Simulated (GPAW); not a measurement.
# Calculated records

Cutoff, mesh and smearing for a 5-layer slab of Na(100). The cell holds 5 atoms: 5 Na. Cell: a = 4.230 Å, b = 4.230 Å, c = 22.460 Å, α = 90.0°, β = 90.0°, γ = 90.0°. Vacuum lies along c. The calculation used GPAW, PAW setups; slab in vacuum (and 1 further level or step) in GPAW 26.7.0, with mode pw, cutoff 400 eV, PBE, k mesh (8, 8), fermi-dirac smearing, smearing width 0.1 eV, nbands 140, dipole on, probe 4.8 Å in one of its runs. The work function, both faces is 2.61 eV and the dipole along the normal is -1.1e-4 e Å, near the numerical noise. It took 10 runs, 5.6 min in all on 1 thread of Arm Neoverse V2, shared host (the runs of this entry). With plane waves and PBE the work function is 2.61 eV on the upper face and 2.61 eV on the lower. The measured value for polycrystalline Na, which weights the faces of low work function, is 2.75 eV (as compiled in "Anisotropic work function of elemental crystals", 2019, arxiv:1902.07811); the relaxed upper face lies 0.14 eV under it with PBE. Measured work functions scatter by a tenth of an eV or more between methods. The in-plane lattice was kept as typed, which isn't the functional's own and leaves some strain; spin-orbit coupling and temperature are left out.

```xyz
5
Lattice="4.2300 0.0000 0.0000 0.0000 4.2300 0.0000 0.0000 0.0000 22.4600" Properties=species:S:1:pos:R:3
Na    0.0000    0.0000    7.0000
Na    2.1150    2.1150    9.1150
Na    0.0000    0.0000   11.2300
Na    2.1150    2.1150   13.3450
Na    0.0000    0.0000   15.4600
```

[Logs are printed without paths, hosts, clocks, repeated set-up lines and the standing remarks that a program may print on its own settings, such as how far it seeks lower states.]

[Hosts, paths, dates, database ids (printed as entryN), source tags and the programs' standing remarks are cut or masked in the printed files.]
